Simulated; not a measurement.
**GaCuSe2 (I-42d): the PBE gap against the k mesh of the density**

Aim: see how gap, energy and time of GaCuSe2 (I-42d) follow the k mesh of the density.

Main program and level: unnamed code; DFT, PBE, plane waves, PAW; PAW set soft_1.

**1. The starting structure**

The structure is tetragonal, space group I-42d (No. 122). Conventional cell: a = 5.619 Å, b = 5.619 Å, c = 11.026 Å, α = 90.00°, β = 90.00°, γ = 90.00°. Ga has 4 Se at 2.42 Å nearest. Cu has 4 Se at 2.42 Å nearest. Nearest to Se lie 2 Ga at 2.42 Å and 2 Cu at 2.42 Å. Farther neighbours and most contacts between anions are not listed.

The cell and positions come from the Crystallography Open Database and are kept as given unless a step says otherwise.

**2. k mesh of the density: 2×2×2**

Input file input.yaml:

```yaml
crystal:
  lattice:
    - [-2.80955, 2.80955, 5.513]
    - [2.80955, -2.80955, 5.513]
    - [2.80955, 2.80955, -5.513]
  atoms:
    - { symbol: Ga, position: [0.5, 0.5, 0.0] }
    - { symbol: Ga, position: [0.25, 0.75, 0.5] }
    - { symbol: Cu, position: [0.0, 0.0, 0.0] }
    - { symbol: Cu, position: [0.75, 0.25, 0.5] }
    - { symbol: Se, position: [0.375, 0.37562, 0.50062] }
    - { symbol: Se, position: [0.62438, 0.125, 0.99938] }
    - { symbol: Se, position: [0.875, 0.87438, 0.49938] }
    - { symbol: Se, position: [0.12562, 0.625, 0.00062] }
kpoints:
  mp_grid: { grid: [2, 2, 2] }
  band_path:
    path:
      - [0.0, 0.0, 0.0]
      - [0.0, 0.0, 0.5]
      - [0.25, 0.25, 0.25]
      - [0.0, 0.5, 0.0]
      - [0.5, 0.5, -0.5]
      - [0.31492883, 0.68507117, -0.31492883]
      - [-0.31492883, 0.31492883, 0.31492883]
      - [-0.12985765, 0.12985765, 0.5]
    npoints: 1
hamiltonian:
  xc: pbe
  pseudopotentials: { kind: paw, paw: { folder: soft_1 } }
scf:
  occupations: { method: fixed }
  n_extra_bands: 6
output:
  eigenvalues: true
  forces: true
  stress: true
```

Command:

```bash
$ dft run input.yaml --threads 3 --pin off --max-ram 92160MiB --backend cuda --events-out ev --progress --plain --runs-dir out --devices 1 --max-vram 13GiB
```

Numbers of over 12 decimals in the logs are rounded to 6 here.

The log of the run:

```text
scf.n_extra_bands = 6 over 64 filled bands (N_el = 128.0): the run solves 70 bands
GPUs: using 1 of 1 available (devices: 1).
Engine: dft, x86_64-unknown-linux-gnu
Pseudopotentials: kind: paw
Pseudopotential: Ga, paw, valence charge 13, recommended cutoff 420 eV (normal), soft_1/Ga.paw
Pseudopotential: Cu, paw, valence charge 19, recommended cutoff 420 eV (normal), soft_1/Cu.paw
Pseudopotential: Se, paw, valence charge 16, recommended cutoff 420 eV (normal), soft_1/Se.paw
Functional definition: PBE
  parameter kappa = 0.804
  parameter beta = 0.066725
  exchange = pbe_x(kappa = kappa, mu = beta*pi^2/3)
  correlation = pbe_c(beta = beta)
concurrent solve slots: 2 of 3 are kept, ahead of what memory takes: no pass of the eigensolver takes more rounds on 2
device memory: the entry about to start is reckoned to put 3.8 GiB on a device that reports 55.7 GiB free (of which the cap on the GPU budget leaves the run 13.0 GiB)
GPU FFT provider: cuFFT
GPU libraries: cuBLAS 13.8.2, cuFFT 12.4.0, cuSOLVER 12.3.4
Crystal: 8 atoms, lattice volume = 174.069 Å³
Basis set: ecut = 420 eV, 3451 PW (Γ), exchange–correlation on 96×96×96 points (8 copies of the dense FFT grid, shifted against one another)
Bands: 70, of which v1, the nominal top of the filled ones, is band 64 counted from 1 (63 counted from 0)
Symmetry: 8 space group operations
Space group: I-42d (ITA 122), of the structure as read, at distance tolerance 5.6e-5 Å
k-points: 4 of 8
Non-local potential: Ga, projectors of the file, l = 0: 2, l = 1: 2, l = 2: 3, l = 3: 1
Non-local potential: Cu, projectors of the file, l = 0: 3, l = 1: 2, l = 2: 3, l = 3: 1
Non-local potential: Se, projectors of the file, l = 0: 2, l = 1: 2, l = 2: 3, l = 3: 1
PAW form: soft (Blöchl's): semilocal exchange-correlation on the pseudo side does not see the compensation charge
PAW one-centre angular grid: Ga, 590 points (default); XC on 64 Gauss nodes
PAW one-centre angular grid: Cu, 590 points (default); XC on 64 Gauss nodes
PAW one-centre angular grid: Se, 590 points (default); XC on 64 Gauss nodes
Initial density: superposition of atomic densities (chi_scale 0.1, normalization cell, long waves kept (reshape's long-wave potential 0.00 eV rms))
Initial wavefunctions: pseudopotential atomic-orbital guess
GPU buffer pool allocated for 110592 grid points (all kernels)
GPU transforms: local potential and band sums: pruned to the plane-wave sphere, on 45×45×45
Functional: x = pbe(κ = 0.804, μ = 0.219515), c = pbe(β = 0.066725)
SCF iter   1: F=—  HF=-42697.351062 eV  |F-HF|=—  |Δ(HF+E_count)|=         —  Δρ=5.77e-2  dr2=4.13e0  ethr=3.10e-3  ⟨swp⟩=4.5  Hψ=825  notcnv=0  defer=13
preconditioner: auto → Resta (q_TF=auto, 2.592 Å⁻¹)  ε∞=5.3  [insulator: Δε(μ)=0.558 eV  Ē_g=11.460 eV  n_scr=60 (ndim 8)  ℏωp=23.9 eV  f_vac=0.054  ε∞_Penn≈5.3]
SCF iter   2: F=—  HF=-42696.632139 eV  |F-HF|=—  |Δ(HF+E_count)|=   7.19e-1  Δρ=4.90e-2  dr2=2.29e0  ethr=3.10e-3  ⟨swp⟩=2.8  Hψ=518  notcnv=0  defer=10
SCF iter   3: F=—  HF=-42696.498808 eV  |F-HF|=—  |Δ(HF+E_count)|=   1.33e-1  Δρ=2.82e-2  dr2=1.07e0  ethr=1.79e-3  ⟨swp⟩=2.0  Hψ=610  notcnv=0  defer=13
SCF iter   4: F=—  HF=-42696.249451 eV  |F-HF|=—  |Δ(HF+E_count)|=   2.49e-1  Δρ=7.59e-3  dr2=8.79e-2  ethr=8.34e-4  ⟨swp⟩=2.0  Hψ=396  notcnv=0  defer=13
SCF iter   5: F=—  HF=-42696.242689 eV  |F-HF|=—  |Δ(HF+E_count)|=   6.76e-3  Δρ=3.54e-3  dr2=1.60e-2  ethr=6.87e-5  ⟨swp⟩=2.0  Hψ=428  notcnv=0  defer=14
SCF iter   6: F=—  HF=-42696.243740 eV  |F-HF|=—  |Δ(HF+E_count)|=   1.05e-3  Δρ=9.47e-4  dr2=2.27e-3  ethr=1.25e-5  ⟨swp⟩=2.0  Hψ=426  notcnv=0  defer=16
SCF iter   7: F=—  HF=-42696.245583 eV  |F-HF|=—  |Δ(HF+E_count)|=   1.84e-3  Δρ=6.13e-4  dr2=7.82e-4  ethr=1.77e-6  ⟨swp⟩=3.0  Hψ=506  notcnv=0  defer=16
SCF iter   8: F=—  HF=-42696.245400 eV  |F-HF|=—  |Δ(HF+E_count)|=   1.84e-4  Δρ=1.85e-4  dr2=5.90e-5  ethr=6.11e-7  ⟨swp⟩=2.0  Hψ=506  notcnv=0  defer=16
SCF iter   9: F=—  HF=-42696.245911 eV  |F-HF|=—  |Δ(HF+E_count)|=   5.11e-4  Δρ=5.86e-5  dr2=4.83e-6  ethr=4.61e-8  ⟨swp⟩=2.0  Hψ=380  notcnv=0  defer=6
SCF iter  10: F=—  HF=-42696.245920 eV  |F-HF|=—  |Δ(HF+E_count)|=   8.64e-6  Δρ=2.16e-5  dr2=5.70e-7  ethr=3.77e-9  ⟨swp⟩=2.0  Hψ=522  notcnv=0  defer=7
SCF iter  11: F=—  HF=-42696.245921 eV  |F-HF|=—  |Δ(HF+E_count)|=   1.08e-6  Δρ=2.68e-5  dr2=8.00e-7  ethr=7.81e-11  ⟨swp⟩=10.2  Hψ=1598  notcnv=0
SCF iter  12: F=-42696.245920 eV  HF=-42696.245921 eV  |F-HF|=7.02e-8  |Δ(HF+E_count)|=   3.34e-8  Δρ=6.27e-6  dr2=5.51e-8  ethr=7.81e-11  ⟨swp⟩=3.2  Hψ=1198  notcnv=0
SCF 1 converged in 12 iterations: F = -42696.245920 eV  dr2 = 5.51e-8
[...]
device memory: the entry about to start is reckoned to put 3.8 GiB on a device that reports 54.2 GiB free (of which the cap on the GPU budget leaves the run 13.0 GiB)
NSCF: frozen V_eff on 8 k-points
SCF converged after 12 iterations
Free energy (F): -42696.245920 eV
Harris-Foulkes:  -42696.245921 eV  (|F-HF|=7.02e-8)
Internal energy: -42696.245920 eV  (E = F + TS)
E sigma→0 (E₀):  -42696.245920 eV
Fermi energy:    8.563878 eV
--- Per-component energies (eV) ---
  E_band       = -2651.973515
  E_kinetic    = 1190.244831
  E_local      = -25675.394921  (includes V_loc(G=0)·N_el)
  E_nonlocal   = 194.722828
  E_hartree    = 12679.930930
  E_xc         = -603.355297
  E_vxc        = -649.528401  (∫ρ·V_xc dr)
  E_paw        = -16146.289174  (= ΣΔE_a)
  E_vpaw       = -3071.847220  (= ΣTr[D̂ρ^β])
  E_aug_tail   = 0.000063  (compensation charges beyond the density's cutoff)
  E_ewald      = -14336.105182
  E_smearing   = -0.000000  (= −TS)
  E_closure    = -0.000000  (closes the sum)
  Σ components = -42696.245920   (vs F -42696.245920, Δ=0.00e0)
--- Forces (eV/Å), atoms counted from 1 ---
  atom   1  Ga     0.00000000     0.00000000    -0.00000000
  atom   2  Ga    -0.00000000     0.00000000     0.00000000
  atom   3  Cu     0.00000000     0.00000000     0.00000000
  atom   4  Cu    -0.00000000    -0.00000000     0.00000000
  atom   5  Se    -0.32591995     0.00000000     0.00000000
  atom   6  Se    -0.00000000     0.32591995     0.00000000
  atom   7  Se     0.32591995     0.00000000     0.00000000
  atom   8  Se    -0.00000000    -0.32591995     0.00000000
  max |Σ_I F_I| component: 5.58e-17 eV/Å
--- Stress (GPa, compression-positive) ---
        2.873190       0.000000       0.000000
        0.000000       2.873190      -0.000000
        0.000000      -0.000000       2.711464
  P = ⅓ Tr σ = 2.8193 GPa (28.193 kbar)
--- Band table (eV) ---
  k-point 0: bands = [... 60 lower, 7.0353, 8.4295, 8.4295, 8.5639, 8.7799, 10.4518, 10.8236, 12.5298, ... 2 higher]
  k-point 1: bands = [... 60 lower, 7.7404, 7.7404, 8.0592, 8.0592, 9.7342, 9.7342, 11.8671, 11.8671, ... 2 higher]
  k-point 2: bands = [... 60 lower, 7.2183, 7.3389, 7.4631, 8.0067, 10.7419, 11.1328, 11.7758, 12.6858, ... 2 higher]
  k-point 3: bands = [... 60 lower, 7.3284, 7.3284, 7.6485, 7.6485, 10.4251, 10.4251, 10.5063, 10.5063, ... 2 higher]
```

The job ended after 7.5 s (1 × NVIDIA H100 80GB HBM3 (shared by 6 runs) with 3 threads of AMD EPYC 7R13 (Zen 3), shared host; peak memory 0.98 GiB).

Numbers from this step:

```yaml
pressure: 2.819 GPa
gap: 0.2160 eV
valence_top_at: Γ
conduction_bottom_at: Γ
least_direct_gap: 0.2160 eV
```

The gap is direct, at Γ.

**3. k mesh of the density: 4×4×4**

Changes to input.yaml since step 2:

```diff
@@ -15,3 +15,3 @@
 kpoints:
-  mp_grid: { grid: [2, 2, 2] }
+  mp_grid: { grid: [4, 4, 4] }
   band_path:
```

The log of the run:

```text
[...]
GPUs: using 1 of 1 available (devices: 1).
[...]
GPU FFT provider: cuFFT
GPU libraries: cuBLAS 13.8.2, cuFFT 12.4.0, cuSOLVER 12.3.4
Crystal: 8 atoms, lattice volume = 174.069 Å³
Basis set: ecut = 420 eV, 3451 PW (Γ), exchange–correlation on 96×96×96 points (8 copies of the dense FFT grid, shifted against one another)
[...]
k-point 0: bands = [... 60 lower, 7.0124, 8.4122, 8.4122, 8.5406, 8.7722, 10.4455, 10.8138, 12.5284, ... 2 higher]
  k-point 1: bands = [... 60 lower, 7.2481, 7.3059, 7.9141, 8.2571, 10.2364, 10.7663, 11.7445, 12.1273, ... 2 higher]
  k-point 2: bands = [... 60 lower, 7.7229, 7.7229, 8.0399, 8.0399, 9.7271, 9.7271, 11.8613, 11.8613, ... 2 higher]
  k-point 12: bands = [... 60 lower, 7.3137, 7.3137, 7.6310, 7.6310, 10.4165, 10.4165, 10.5008, 10.5008, ... 2 higher]
[key lines of the parts left out:]
SCF converged after 11 iterations
Free energy (F): -42696.497051 eV
Fermi energy:    8.540591 eV
P = ⅓ Tr σ = 2.8294 GPa (28.294 kbar)
```

It took 7.8 s on 1 × NVIDIA H100 80GB HBM3 (shared by 6 runs) with 3 threads; peak memory 0.99 GiB; 9.7 s of CPU time.

This step gave:

| Property | Result |
| --- | --- |
| pressure | 2.829 GPa |
| gap | 0.2316 eV |
| valence top at | Γ |
| conduction bottom at | Γ |
| least direct gap | 0.2316 eV |

The gap is 0.232 eV, +0.016 eV from the run before at this level.

**4. k mesh of the density: 6×6×6 (the default)**

input.yaml, the sections that differ from step 3:

```yaml
kpoints:
  mp_grid: { grid: [6, 6, 6] }
  band_path:
    path:
      - [[0.0, 0.0, 0.0], [0.0, 0.0, 0.5], [0.25, 0.25, 0.25], [0.0, 0.5, 0.0], [0.0, 0.0, 0.0], [0.5, 0.5, -0.5], [0.31492883, 0.68507117, -0.31492883]]
      - [[-0.31492883, 0.31492883, 0.31492883], [0.0, 0.0, 0.0]]
      - [[0.0, 0.0, 0.5], [-0.12985765, 0.12985765, 0.5]]
      - [[0.5, 0.5, -0.12985765], [0.5, 0.5, -0.5]]
    npoints: 10
scf:
  occupations: { method: fermi_dirac, width: 0.02 }
  n_extra_bands: 6
output:
  eigenvalues: true
  forces: true
  stress: true
  write_density: true
  write_potential: true
  elf: true
  volumetric_format: npy
# crystal, hamiltonian: as in step 3
```

The log of the run:

```text
[...]
GPUs: using 1 of 1 available (devices: 1).
[...]
GPU FFT provider: cuFFT
GPU libraries: cuBLAS 13.8.2, cuFFT 12.4.0, cuSOLVER 12.3.4
Crystal: 8 atoms, lattice volume = 174.069 Å³
Basis set: ecut = 420 eV, 3451 PW (Γ), exchange–correlation on 96×96×96 points (8 copies of the dense FFT grid, shifted against one another)
[...]
k-point 0: bands = [... 60 lower, 7.0088, 8.4101, 8.4101, 8.5380, 8.7717, 10.4448, 10.8130, 12.5284, ... 2 higher]
  k-point 1: bands = [... 60 lower, 7.1242, 7.4335, 8.1780, 8.3381, 9.8847, 10.7234, 11.6081, 12.2554, ... 2 higher]
  k-point 2: bands = [... 60 lower, 7.3216, 7.3716, 7.8547, 8.1623, 10.2839, 10.5211, 11.6542, 12.0026, ... 2 higher]
  k-point 29: bands = [... 60 lower, 7.3113, 7.3113, 7.6285, 7.6285, 10.4157, 10.4157, 10.5002, 10.5002, ... 2 higher]
[key lines of the parts left out:]
SCF converged after 12 iterations
Free energy (F): -42696.505775 eV
Fermi energy:    8.655004 eV
P = ⅓ Tr σ = 2.8489 GPa (28.489 kbar)
```

Elapsed: 12 s, on 1 × NVIDIA H100 80GB HBM3 (shared by 6 runs) with 3 threads; peak memory 1.1 GiB.

Numbers from this step:

- pressure: 2.849 GPa
- gap: 0.2338 eV
- valence top at: Γ
- conduction bottom at: Γ
- least direct gap: 0.2338 eV

The gap is 0.234 eV, +0.002 eV from the run before at this level.

**5. k mesh of the density: 8×8×8**

input.yaml, the sections that differ from step 4:

```yaml
kpoints:
  mp_grid: { grid: [8, 8, 8] }
  band_path:
    path:
      - [0.0, 0.0, 0.0]
      - [0.0, 0.0, 0.5]
      - [0.25, 0.25, 0.25]
      - [0.0, 0.5, 0.0]
      - [0.5, 0.5, -0.5]
      - [0.31492883, 0.68507117, -0.31492883]
      - [-0.31492883, 0.31492883, 0.31492883]
      - [-0.12985765, 0.12985765, 0.5]
    npoints: 1
scf:
  occupations: { method: fixed }
  n_extra_bands: 6
output:
  eigenvalues: true
  forces: true
  stress: true
# crystal, hamiltonian: as in step 4
```

The log of the run:

```text
[...]
GPUs: using 1 of 1 available (devices: 1).
[...]
GPU FFT provider: cuFFT
GPU libraries: cuBLAS 13.8.2, cuFFT 12.4.0, cuSOLVER 12.3.4
Crystal: 8 atoms, lattice volume = 174.069 Å³
Basis set: ecut = 420 eV, 3451 PW (Γ), exchange–correlation on 96×96×96 points (8 copies of the dense FFT grid, shifted against one another)
[...]
k-point 0: bands = [... 60 lower, 7.0079, 8.4096, 8.4096, 8.5374, 8.7716, 10.4447, 10.8128, 12.5284, ... 2 higher]
  k-point 1: bands = [... 60 lower, 7.0703, 7.6388, 8.3205, 8.3687, 9.6213, 10.6665, 11.2951, 12.3414, ... 2 higher]
  k-point 2: bands = [... 60 lower, 7.2441, 7.3021, 7.9107, 8.2544, 10.2360, 10.7656, 11.7441, 12.1265, ... 2 higher]
  k-point 58: bands = [... 60 lower, 7.3107, 7.3107, 7.6278, 7.6278, 10.4156, 10.4156, 10.5001, 10.5001, ... 2 higher]
[key lines of the parts left out:]
SCF converged after 11 iterations
Free energy (F): -42696.506718 eV
Fermi energy:    8.537369 eV
P = ⅓ Tr σ = 2.8540 GPa (28.540 kbar)
```

Run time: 14 s. Hardware: 1 × NVIDIA H100 80GB HBM3 (shared by 6 runs) with 3 threads; peak memory 1 GiB; 23 s of CPU time.

Numbers from this step:

| Item | Value |
| --- | --- |
| pressure | 2.854 GPa |
| gap | 0.2343 eV |
| valence top at | Γ |
| conduction bottom at | Γ |
| least direct gap | 0.2343 eV |

The gap is 0.234 eV, +0.001 eV from the run before at this level.

**6. The series**

Differences are against the last row; a negative gap means that bands overlap, and a run with a band path holds that path's time. Times are wall times on 1 × NVIDIA H100 80GB HBM3 (shared by 6 runs) with 3 threads of AMD EPYC 7R13 (Zen 3), shared host, good to a factor of about two.

```csv
k mesh of the density,gap (eV),direct gap (eV),gap error (eV),energy error (meV/atom),irreducible k,time
2×2×2,0.216,0.216,−0.018,+32.6,4,7.5 s
4×4×4,0.232,0.232,−0.003,+1.2,13,7.8 s
6×6×6,0.234,0.234,−0.001,+0.1,30,12 s
8×8×8,0.234,0.234,+0.000,+0.0,59,14 s
```

**7. Outcome**

```
2×2×2 : 0.216 eV
4×4×4 : 0.232 eV
6×6×6 : 0.234 eV
8×8×8 : 0.234 eV
```

**Reading.** The gap holds to 0.02 eV from 2×2×2 on, the cheapest setting tried. At 2×2×2 the gap is off by −0.018 eV and the energy by +33 meV/atom. The gap is read over the mesh and added points near the edges, so meshes differ mainly through the density and, for a hybrid, the exchange operator. The runs have no spin polarisation. For a closed low-spin shell that is the natural state; where a d or f shell is open it is a constraint, and the gap is then not the crystal's own.

[Paths, hosts, dates, memory and timing lines, banners, echoed tables and standing remarks are left out of the program output.]

[Logs are printed without paths, hosts, clocks, repeated set-up lines and the standing remarks that a program may print on its own settings, such as how far it seeks lower states.]

[Runs of the session that timed out or met a known fault of the program may be left out.]

[Cells called generated may have been cut or substituted from an entry of the Crystallography Open Database or the Materials Project.]

[Hosts, paths, dates, database ids (printed as entryN), source tags and the programs' standing remarks are cut or masked in the printed files.]
